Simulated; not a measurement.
# What other settings do to the phonons of SrC2 (R-3m), part 2 of 3

Aim: a phonon run on SrC2 (R-3m) at the usual settings, then tests of other inputs against it.

DFT r2SCAN, scalar-relativistic, plane waves, PAW.

So far, highest frequency on the path or at a solved wavevector (cm⁻¹): step 3 (response at finite wavevector) 1888.

## Step 5: Test: a typed displacement of 0.03 Å

The change under test: a typed displacement of 0.03 Å. A short step drowns in force noise and a long one picks up anharmonic terms. Against the base run the input also has finite displacements, to which this key belongs, in place of linear response, in a 2×2×2 supercell, no typed dielectric and Born tensors and a 10×10×10 k mesh.

Contents of input.yaml:

```yaml
crystal:
  lattice:
    - [2.496562581, 1.4413910782, 2.3079803026]
    - [-2.496562581, 1.4413910782, 2.3079803026]
    - [0.0, -2.8827821563, 2.3079803026]
  atoms:
    - { symbol: Sr, position: [0.0, 0.0, 0.0] }
    - { symbol: C, position: [0.5906981831, 0.5906981831, 0.5906981831] }
    - { symbol: C, position: [0.4093018169, 0.4093018169, 0.4093018169] }
kpoints:
  mp_grid: { grid: [10, 10, 10] }
hamiltonian:
  xc: r2scan
scf:
  occupations: { method: fixed }
output:
  eigenvalues: true
phonons:
  method: fd
  supercell: [2, 2, 2]
  temperatures: { t_max: 1000, t_step: 50 }
  qpath:
    path:
      - [[0.0, 0.0, 0.0], [0.5, 0.5, 0.5], [0.57331247, 0.42668753, 0.5]]
      - [[0.5, -0.42668753, 0.42668753], [0.5, 0.0, 0.0], [0.0, 0.0, 0.0], [0.46334377, -0.46334377, 0.0]]
      - [[0.53665623, 0.0, 0.46334377], [0.5, 0.0, 0.5], [0.0, 0.0, 0.0]]
    npoints: 10
  amplitude: 0.03
```

Command:

```console
dft run input.yaml --threads 4 --pin off --max-ram 7168MiB --backend cpu --events-out ev --progress --plain --runs-dir out
```

Numbers of over 12 decimals in the logs are rounded to 6 here.

What it wrote:

```text
[...]
Crystal: 24 atoms, lattice volume = 398.655 Å³
Basis set: ecut = 500 eV, 10181 PW (Γ), exchange–correlation on 324×324×324 points (216 copies of the dense FFT grid, shifted against one another)
Bands: 96, of which v1, the nominal top of the filled ones, is band 72 counted from 1 (71 counted from 0)
Symmetry: 96 space group operations
k-points: 19 of 125
[...]
SCF iter   1: F=—  HF=-32467.610046 eV  |F-HF|=—  |Δ(HF+E_count)|=         —  Δρ=5.10e-7  dr2=7.87e-10  dr2_τ=3.69e-11  ethr=6.94e-12  ⟨swp⟩=3.0  Hψ=4495  notcnv=0
[...]
SCF iter   2: F=-32467.610046 eV  HF=-32467.610046 eV  |F-HF|=1.46e-11  |Δ(HF+E_count)|=  3.64e-12  Δρ=2.39e-7  dr2=1.08e-10  dr2_τ=1.12e-11  ethr=1.00e-12  ⟨swp⟩=5.0  Hψ=5249  notcnv=0
SCF 1 converged in 2 iterations: F = -32467.610046 eV  dr2 = 1.08e-10
[...]
iter 1 solved again at ethr=1.00e-12 eV; its pass at ethr=3.10e-3 eV (dr2=1.82e-10 eV) is discarded
[...]
SCF iter   2: F=-32467.610046 eV  HF=-32467.610046 eV  |F-HF|=1.82e-11  |Δ(HF+E_count)|=  2.18e-11  Δρ=1.33e-7  dr2=3.00e-11  dr2_τ=1.63e-12  ethr=1.00e-12  ⟨swp⟩=4.0  Hψ=4271  notcnv=0
SCF 2 converged in 2 iterations: F = -32467.610046 eV  dr2 = 3.00e-11
Crystal: 3 atoms, lattice volume = 49.832 Å³
Basis set: ecut = 500 eV, 1287 PW (Γ), exchange–correlation on 108×108×108 points (64 copies of the dense FFT grid, shifted against one another)
Bands: 13, of which v1, the nominal top of the filled ones, is band 9 counted from 1 (8 counted from 0)
Symmetry: 12 space group operations
k-points: 282 of 1000 (irreducible under 2 space group operations, time reversal used)
[...]
SCF iter   1: F=—  HF=-4058.451255 eV  |F-HF|=—  |Δ(HF+E_count)|=         —  Δρ=1.93e-6  dr2=1.64e-9  dr2_τ=5.36e-10  ethr=1.36e-6  ⟨swp⟩=4.1  Hψ=34082  notcnv=0  defer=564
eigensolver tolerance schedule: the retry pair's looser diagonalisation over-reported the residual by 149044.67 of it (diagonalisation noise at an unbounded share of the residual, at the tolerance the schedule requests for it); recorded, not acted on — ethr = c·dr2/N_el stays at c = 1.0e-1
[...]
SCF iter   2: F=—  HF=-4058.451254 eV  |F-HF|=—  |Δ(HF+E_count)|=   7.66e-7  Δρ=1.65e-6  dr2=1.81e-9  dr2_τ=6.43e-10  ethr=9.11e-12  ⟨swp⟩=5.2  Hψ=11240  notcnv=0  defer=564
[...]
SCF iter   5: F=-4058.451254 eV  HF=-4058.451254 eV  |F-HF|=4.55e-13  |Δ(HF+E_count)|=  3.77e-11  Δρ=7.07e-8  dr2=2.39e-12  dr2_τ=5.53e-13  ethr=1.00e-12  ⟨swp⟩=7.7  Hψ=17470  notcnv=0
SCF 3 converged in 5 iterations: F = -4058.451254 eV  dr2 = 2.39e-12
[...]
Bands: 10, of which v1, the nominal top of the filled ones, is band 9 counted from 1 (8 counted from 0)
k-points: 110 of 1000
[...]
Eigensolver: Dense (110 Hₖ)
SCF iter   1: F=—  HF=-4058.447540 eV  |F-HF|=—  |Δ(HF+E_count)|=         —  Δρ=9.55e-5  dr2=8.10e-7  dr2_τ=3.24e-6  ethr=1.00e-1
[...]
SCF iter   3: F=-4058.447543 eV  HF=-4058.447543 eV  |F-HF|=1.19e-8  |Δ(HF+E_count)|=   5.27e-7  Δρ=5.48e-6  dr2=1.90e-8  dr2_τ=2.82e-9  ethr=1.08e-9
SCF 1 converged in 3 iterations: F = -4058.447543 eV  dr2 = 1.90e-8
[...]
Symmetry: 2 space group operations
k-points: 39 of 125 (time reversal used)
[...]
SCF iter   9: F=-32467.608075 eV  HF=-32467.608075 eV  |F-HF|=6.55e-11  |Δ(HF+E_count)|=  8.73e-11  Δρ=1.26e-7  dr2=9.78e-11  dr2_τ=9.40e-12  ethr=1.00e-12  ⟨swp⟩=5.0  Hψ=13572  notcnv=0
SCF 2 converged in 9 iterations: F = -32467.608075 eV  dr2 = 9.78e-11
[...]
SCF iter   9: F=-32467.597101 eV  HF=-32467.597101 eV  |F-HF|=1.46e-11  |Δ(HF+E_count)|=  2.18e-11  Δρ=1.10e-7  dr2=3.98e-11  dr2_τ=7.77e-12  ethr=1.00e-12  ⟨swp⟩=5.7  Hψ=13748  notcnv=0
SCF 3 converged in 9 iterations: F = -32467.597101 eV  dr2 = 3.98e-11
[...]
SCF iter   8: F=-32467.597302 eV  HF=-32467.597302 eV  |F-HF|=1.46e-11  |Δ(HF+E_count)|=  5.82e-11  Δρ=6.88e-8  dr2=2.67e-11  dr2_τ=3.07e-12  ethr=1.00e-12  ⟨swp⟩=5.0  Hψ=12315  notcnv=0
SCF 4 converged in 8 iterations: F = -32467.597302 eV  dr2 = 2.67e-11
[...]
SCF converged after 2 iterations
Free energy (F): -32467.610046 eV
[...]
Internal energy: -32467.610046 eV  (E = F + TS)
E sigma→0 (E₀):  -32467.610046 eV
Fermi energy:    6.436543 eV
[...]
--- Forces (eV/Å), atoms counted from 1 ---
  atom   1  Sr    -0.00000000    -0.00000000     0.00000000
  atom   2  C      0.00000000     0.00000000     0.00096329
  atom   3  C      0.00000000    -0.00000000    -0.00096329
  atom   4  Sr     0.00000000    -0.00000000     0.00000000
  atom   5  C      0.00000000     0.00000000     0.00096329
  atom   6  C     -0.00000000    -0.00000000    -0.00096329
  atom   7  Sr     0.00000000    -0.00000000     0.00000000
  atom   8  C     -0.00000000     0.00000000     0.00096329
  atom   9  C      0.00000000    -0.00000000    -0.00096329
  atom  10  Sr     0.00000000    -0.00000000    -0.00000000
  atom  11  C     -0.00000000     0.00000000     0.00096329
  atom  12  C      0.00000000    -0.00000000    -0.00096329
  atom  13  Sr     0.00000000     0.00000000    -0.00000000
  atom  14  C     -0.00000000     0.00000000     0.00096329
  atom  15  C      0.00000000    -0.00000000    -0.00096329
  atom  16  Sr     0.00000000     0.00000000    -0.00000000
  atom  17  C     -0.00000000     0.00000000     0.00096329
  atom  18  C      0.00000000    -0.00000000    -0.00096329
  atom  19  Sr    -0.00000000     0.00000000    -0.00000000
  atom  20  C     -0.00000000     0.00000000     0.00096329
  atom  21  C      0.00000000    -0.00000000    -0.00096329
  atom  22  Sr    -0.00000000    -0.00000000    -0.00000000
  atom  23  C     -0.00000000     0.00000000     0.00096329
  atom  24  C      0.00000000    -0.00000000    -0.00096329
  max |Σ_I F_I| component: 8.56e-17 eV/Å
--- Band table (eV; the first three rows and the last of 19) ---
  k-point 0: bands = [... 68 lower, 5.6894, 5.6894, 5.6894, 6.3580, 8.5827, 8.5827, 9.2581, 9.2581, ... 20 higher]
  k-point 1: bands = [... 68 lower, 5.6403, 5.6656, 5.8014, 6.3153, 8.6800, 8.9837, 9.4475, 9.4475, ... 20 higher]
  k-point 2: bands = [... 68 lower, 5.5604, 5.6050, 6.0036, 6.1908, 8.9675, 9.4325, 9.9199, 9.9199, ... 20 higher]
  k-point 18: bands = [... 68 lower, 6.1085, 6.1893, 6.1893, 6.2955, 10.4234, 10.7551, 10.7551, 10.7865, ... 20 higher]
--- Phonons: 3 displaced members + reference (amplitude 0.03 Å, Σ member SCF iterations 26) ---
  symmetry images taken by strict's conditions (phonons.symmetry_images: auto; settled by no image being taken that strict refuses)
  ASR residual: 1.405e-3 → 0.000e0 eV/Å²; symmetrization residual: 5.636e-4 eV/Å²
  largest component of a force at the reference: 9.6e-4 eV/Å
  ASR residual per site (eV/Å²): 1.40e-3 8.47e-4 8.47e-4
  Γ frequencies (cm⁻¹): 0.00 0.00 0.00 148.33 148.33 210.72 329.06 329.06 1877.36
  Unit cell's response to a homogeneous field: 3 representative field directions (Σ response iterations 18)
  ε∞ (high-frequency dielectric tensor):
        3.916724    -0.000000     0.000000
        0.000000     3.916724     0.000000
        0.000000     0.000000     4.880857
  ε⁰ (static dielectric tensor): not given — the deck does not say what the cell's rigid motions are, and on a molecule in a box or a wire the rigid rotations would enter the sum over the modes at Γ. For a crystal or a slab, whose only rigid motions are the translations, set phonons.rigid_motions: translations.
  Born effective charges Z* (e; rows j = field, columns β = displacement):
    site 0:
         2.53375    0.00000    0.00000
         0.00000    2.53375   -0.00000
         0.00000   -0.00000    2.51075
    site 1:
        -1.26688   -0.00000   -0.00000
         0.00000   -1.26688    0.00000
         0.00000    0.00000   -1.25538
    site 2:
        -1.26688   -0.00000    0.00000
         0.00000   -1.26688    0.00000
         0.00000    0.00000   -1.25538
  Z* charge neutrality: 4.670e-4 e pre-enforcement
  solved inside a basis spanned on the 10×10×10 k-mesh, on 10×10×10 k-points, its susceptibility summed on 14×14×14: ε∞ is read to err by 1.3e-2, Z* by 1.1e-2 e; Z* is corrected for what the basis lacks
  optical modes at Γ without the LO–TO term, one row a degenerate level:
      ω (cm⁻¹)  modes    IR ((D/Å)²/amu)
        148.33      2            15.7122
        210.72      1             7.7141
        329.06      2             0.0000
       1877.36      1             0.0000
  optical modes at Γ + LO–TO along q̂ = [1.0000, 0.0000, 0.0000]:
      ω (cm⁻¹)  modes    IR ((D/Å)²/amu)
        148.33      1             7.8561
        210.72      1             7.7141
        328.41      1             7.8561
        329.06      2             0.0000
       1877.36      1             0.0000
  optical modes at Γ + LO–TO along q̂ = [0.0000, 1.0000, 0.0000]:
      ω (cm⁻¹)  modes    IR ((D/Å)²/amu)
        148.33      1             7.8561
        210.72      1             7.7141
        328.41      1             7.8561
        329.06      2             0.0000
       1877.36      1             0.0000
  optical modes at Γ + LO–TO along q̂ = [0.0000, 0.0000, 1.0000]:
      ω (cm⁻¹)  modes    IR ((D/Å)²/amu)
        148.33      2            15.7122
        329.06      2             0.0000
        334.74      1             7.7141
       1877.36      1             0.0000
[...]
zero-point energy: 0.214576 eV/cell   skipped modes (ω ≤ 0): 6, of them read as no rigid motion or as one in doubt: 3 (3.086e-3 modes/cell left out, lowest -9.30 cm⁻¹)   left out of the sums: 4.00e-4 of the cell's modes: C_V's classical limit lies that fraction below 3 k_B per atom; for a crystal, a wire or a layer, F and S can be off by more, and a phonons.interpolated_qmesh denser along its periods is the remedy for the sampling
```

Run time: 5.6 min. Hardware: 4 threads of Arm Neoverse V1, shared host; peak memory 4 GiB; 22 min of CPU time.

This step gave:

```
gap on the k-mesh                                       : 2.146 eV
atoms in the supercell                                  : 24
sum-rule residual before enforcement                    : 0.001405 eV/Å²
miss of the charge sum rule                             : 4.67e-4 e
estimated error of the dielectric tensor                : 0.01309
lowest frequency on the path                            : -9.778 cm⁻¹
highest optical mode at the zone centre (no LO-TO term) : 1877 cm⁻¹
lowest optical zone-centre mode                         : 148.3 cm⁻¹
top of the zone-centre spectrum with the field          : 1877 cm⁻¹
```

Without the LO-TO term. Patterns of degenerate modes are one choice out of their space. The modes at Γ (shares of kinetic energy by element, %):

| mode | frequency (cm⁻¹) | symmetry | Sr % | C % |
| --- | --- | --- | --- | --- |
| 1 | 0.0 | acoustic | 78 | 22 |
| 2 | 0.0 | acoustic | 78 | 22 |
| 3 | 0.0 | acoustic | 78 | 22 |
| 4 | 148.3 | Eu | 22 | 78 |
| 5 | 148.3 | Eu | 22 | 78 |
| 6 | 210.7 | A2u | 22 | 78 |
| 7 | 329.1 | Eg | 0 | 100 |
| 8 | 329.1 | Eg | 0 | 100 |
| 9 | 1877.4 | A1g | 0 | 100 |

With finite displacements and a typed displacement of 0.03 Å in place of linear response, the modes at Γ move by up to 3.7 cm⁻¹.

## Step 6: Test: a typed displacement of 0.01 Å

The change under test: a typed displacement of 0.01 Å. A short step drowns in force noise and a long one picks up anharmonic terms. Against the base run the input also has finite displacements, to which this key belongs, in place of linear response, in a 2×2×2 supercell, no typed dielectric and Born tensors and a 10×10×10 k mesh.

input.yaml: that of step 5 with these lines changed.

```diff
@@ -27,2 +27,2 @@
     npoints: 10
-  amplitude: 0.03
+  amplitude: 0.01
```

What it wrote:

```text
[...]
Crystal: 24 atoms, lattice volume = 398.655 Å³
Basis set: ecut = 500 eV, 10181 PW (Γ), exchange–correlation on 324×324×324 points (216 copies of the dense FFT grid, shifted against one another)
Bands: 96, of which v1, the nominal top of the filled ones, is band 72 counted from 1 (71 counted from 0)
Symmetry: 96 space group operations
k-points: 19 of 125
[...]
SCF iter   1: F=—  HF=-32467.610046 eV  |F-HF|=—  |Δ(HF+E_count)|=         —  Δρ=5.10e-7  dr2=7.87e-10  dr2_τ=3.69e-11  ethr=6.94e-12  ⟨swp⟩=3.0  Hψ=4495  notcnv=0
[...]
SCF iter   2: F=-32467.610046 eV  HF=-32467.610046 eV  |F-HF|=1.46e-11  |Δ(HF+E_count)|=  3.64e-12  Δρ=2.39e-7  dr2=1.08e-10  dr2_τ=1.12e-11  ethr=1.00e-12  ⟨swp⟩=5.0  Hψ=5249  notcnv=0
SCF 1 converged in 2 iterations: F = -32467.610046 eV  dr2 = 1.08e-10
[...]
SCF iter   2: F=-32467.610046 eV  HF=-32467.610046 eV  |F-HF|=1.82e-11  |Δ(HF+E_count)|=  2.18e-11  Δρ=1.33e-7  dr2=3.00e-11  dr2_τ=1.63e-12  ethr=1.00e-12  ⟨swp⟩=4.0  Hψ=4271  notcnv=0
SCF 2 converged in 2 iterations: F = -32467.610046 eV  dr2 = 3.00e-11
Crystal: 3 atoms, lattice volume = 49.832 Å³
Basis set: ecut = 500 eV, 1287 PW (Γ), exchange–correlation on 108×108×108 points (64 copies of the dense FFT grid, shifted against one another)
Bands: 13, of which v1, the nominal top of the filled ones, is band 9 counted from 1 (8 counted from 0)
Symmetry: 12 space group operations
k-points: 282 of 1000 (irreducible under 2 space group operations, time reversal used)
[...]
SCF iter   5: F=-4058.451254 eV  HF=-4058.451254 eV  |F-HF|=4.55e-13  |Δ(HF+E_count)|=  3.77e-11  Δρ=7.07e-8  dr2=2.39e-12  dr2_τ=5.53e-13  ethr=1.00e-12  ⟨swp⟩=7.7  Hψ=17470  notcnv=0
SCF 3 converged in 5 iterations: F = -4058.451254 eV  dr2 = 2.39e-12
[...]
Bands: 10, of which v1, the nominal top of the filled ones, is band 9 counted from 1 (8 counted from 0)
k-points: 110 of 1000
[...]
Eigensolver: Dense (110 Hₖ)
SCF iter   1: F=—  HF=-4058.447540 eV  |F-HF|=—  |Δ(HF+E_count)|=         —  Δρ=9.55e-5  dr2=8.10e-7  dr2_τ=3.24e-6  ethr=1.00e-1
[...]
SCF iter   3: F=-4058.447543 eV  HF=-4058.447543 eV  |F-HF|=1.19e-8  |Δ(HF+E_count)|=   5.27e-7  Δρ=5.48e-6  dr2=1.90e-8  dr2_τ=2.82e-9  ethr=1.08e-9
SCF 1 converged in 3 iterations: F = -4058.447543 eV  dr2 = 1.90e-8
[...]
Symmetry: 2 space group operations
k-points: 39 of 125 (time reversal used)
[...]
SCF iter   9: F=-32467.609827 eV  HF=-32467.609827 eV  |F-HF|=2.55e-11  |Δ(HF+E_count)|=  3.64e-12  Δρ=6.73e-8  dr2=2.75e-11  dr2_τ=2.09e-12  ethr=1.00e-12  ⟨swp⟩=5.0  Hψ=12991  notcnv=0
SCF 2 converged in 9 iterations: F = -32467.609827 eV  dr2 = 2.75e-11
[...]
SCF iter   8: F=-32467.608609 eV  HF=-32467.608609 eV  |F-HF|=2.91e-11  |Δ(HF+E_count)|=  5.09e-11  Δρ=1.28e-7  dr2=7.20e-11  dr2_τ=1.10e-11  ethr=1.00e-12  ⟨swp⟩=4.0  Hψ=15968  notcnv=0
SCF 3 converged in 8 iterations: F = -32467.608609 eV  dr2 = 7.20e-11
[...]
SCF iter   6: F=-32467.608626 eV  HF=-32467.608626 eV  |F-HF|=3.64e-12  |Δ(HF+E_count)|=  7.28e-12  Δρ=6.95e-8  dr2=2.09e-11  dr2_τ=3.05e-12  ethr=1.00e-12  ⟨swp⟩=5.0  Hψ=11976  notcnv=0
SCF 4 converged in 6 iterations: F = -32467.608626 eV  dr2 = 2.09e-11
[...]
SCF converged after 2 iterations
Free energy (F): -32467.610046 eV
[...]
Internal energy: -32467.610046 eV  (E = F + TS)
E sigma→0 (E₀):  -32467.610046 eV
Fermi energy:    6.436543 eV
[...]
--- Forces (eV/Å), atoms counted from 1 ---
  atom   1  Sr    -0.00000000    -0.00000000     0.00000000
  atom   2  C      0.00000000     0.00000000     0.00096329
  atom   3  C      0.00000000    -0.00000000    -0.00096329
  atom   4  Sr     0.00000000    -0.00000000     0.00000000
  atom   5  C      0.00000000     0.00000000     0.00096329
  atom   6  C     -0.00000000    -0.00000000    -0.00096329
  atom   7  Sr     0.00000000    -0.00000000     0.00000000
  atom   8  C     -0.00000000     0.00000000     0.00096329
  atom   9  C      0.00000000    -0.00000000    -0.00096329
  atom  10  Sr     0.00000000    -0.00000000    -0.00000000
  atom  11  C     -0.00000000     0.00000000     0.00096329
  atom  12  C      0.00000000    -0.00000000    -0.00096329
  atom  13  Sr     0.00000000     0.00000000    -0.00000000
  atom  14  C     -0.00000000     0.00000000     0.00096329
  atom  15  C      0.00000000    -0.00000000    -0.00096329
  atom  16  Sr     0.00000000     0.00000000    -0.00000000
  atom  17  C     -0.00000000     0.00000000     0.00096329
  atom  18  C      0.00000000    -0.00000000    -0.00096329
  atom  19  Sr    -0.00000000     0.00000000    -0.00000000
  atom  20  C     -0.00000000     0.00000000     0.00096329
  atom  21  C      0.00000000    -0.00000000    -0.00096329
  atom  22  Sr    -0.00000000    -0.00000000    -0.00000000
  atom  23  C     -0.00000000     0.00000000     0.00096329
  atom  24  C      0.00000000    -0.00000000    -0.00096329
  max |Σ_I F_I| component: 8.56e-17 eV/Å
--- Band table (eV; the first three rows and the last of 19) ---
  k-point 0: bands = [... 68 lower, 5.6894, 5.6894, 5.6894, 6.3580, 8.5827, 8.5827, 9.2581, 9.2581, ... 20 higher]
  k-point 1: bands = [... 68 lower, 5.6403, 5.6656, 5.8014, 6.3153, 8.6800, 8.9837, 9.4475, 9.4475, ... 20 higher]
  k-point 2: bands = [... 68 lower, 5.5604, 5.6050, 6.0036, 6.1908, 8.9675, 9.4325, 9.9199, 9.9199, ... 20 higher]
  k-point 18: bands = [... 68 lower, 6.1085, 6.1893, 6.1893, 6.2955, 10.4234, 10.7551, 10.7551, 10.7865, ... 20 higher]
[...]
ASR residual: 4.544e-4 → 0.000e0 eV/Å²; symmetrization residual: 1.725e-4 eV/Å²
  largest component of a force at the reference: 9.6e-4 eV/Å
  ASR residual per site (eV/Å²): 3.11e-4 4.54e-4 4.54e-4
  Γ frequencies (cm⁻¹): 0.00 0.00 0.00 148.16 148.16 210.68 332.35 332.35 1877.64
[...]
ε∞ (high-frequency dielectric tensor):
        3.916724    -0.000000     0.000000
        0.000000     3.916724     0.000000
        0.000000     0.000000     4.880857
[...]
Born effective charges Z* (e; rows j = field, columns β = displacement):
    site 0:
         2.53375    0.00000    0.00000
         0.00000    2.53375   -0.00000
         0.00000   -0.00000    2.51075
    site 1:
        -1.26688   -0.00000   -0.00000
         0.00000   -1.26688    0.00000
         0.00000    0.00000   -1.25538
    site 2:
        -1.26688   -0.00000    0.00000
         0.00000   -1.26688    0.00000
         0.00000    0.00000   -1.25538
  Z* charge neutrality: 4.670e-4 e pre-enforcement
[...]
optical modes at Γ without the LO–TO term, one row a degenerate level:
      ω (cm⁻¹)  modes    IR ((D/Å)²/amu)
        148.16      2            15.7122
        210.68      1             7.7141
        332.35      2             0.0000
       1877.64      1             0.0000
  optical modes at Γ + LO–TO along q̂ = [1.0000, 0.0000, 0.0000]:
      ω (cm⁻¹)  modes    IR ((D/Å)²/amu)
        148.16      1             7.8561
        210.68      1             7.7141
        328.33      1             7.8561
        332.35      2             0.0000
       1877.64      1             0.0000
  optical modes at Γ + LO–TO along q̂ = [0.0000, 1.0000, 0.0000]:
      ω (cm⁻¹)  modes    IR ((D/Å)²/amu)
        148.16      1             7.8561
        210.68      1             7.7141
        328.33      1             7.8561
        332.35      2             0.0000
       1877.64      1             0.0000
  optical modes at Γ + LO–TO along q̂ = [0.0000, 0.0000, 1.0000]:
      ω (cm⁻¹)  modes    IR ((D/Å)²/amu)
        148.16      2            15.7122
        332.35      2             0.0000
        334.71      1             7.7141
       1877.64      1             0.0000
[...]
```

The job ended after 5.3 min (4 threads; peak memory 4 GiB).

Numbers from this step:

```yaml
sum_rule_residual_before_enforcement: 4.54e-4 eV/Å²
lowest_frequency_on_the_path: -9.960 cm⁻¹
highest_optical_mode_at_the_zone_centre_no_lo_to_term: 1878 cm⁻¹
lowest_optical_zone_centre_mode: 148.2 cm⁻¹
top_of_the_zone_centre_spectrum_with_the_field: 1878 cm⁻¹
```

Without the LO-TO term. Patterns of degenerate modes are one choice out of their space. The modes at Γ (shares of kinetic energy by element, %):

| mode | frequency (cm⁻¹) | symmetry | Sr % | C % |
| --- | --- | --- | --- | --- |
| 1 | 0.0 | acoustic | 78 | 22 |
| 2 | 0.0 | acoustic | 78 | 22 |
| 3 | 0.0 | acoustic | 78 | 22 |
| 4 | 148.2 | Eu | 22 | 78 |
| 5 | 148.2 | Eu | 22 | 78 |
| 6 | 210.7 | A2u | 22 | 78 |
| 7 | 332.4 | Eg | 0 | 100 |
| 8 | 332.4 | Eg | 0 | 100 |
| 9 | 1877.6 | A1g | 0 | 100 |

With finite displacements and a typed displacement of 0.01 Å in place of linear response, the modes at Γ move by up to 0.4 cm⁻¹.

[end of part 2 of 3]

[Logs are printed without paths, hosts, clocks, repeated set-up lines and the standing remarks that a program may print on its own settings, such as how far it seeks lower states.]

[Hosts, paths, dates, database ids (printed as entryN), source tags and the programs' standing remarks are cut or masked in the printed files.]
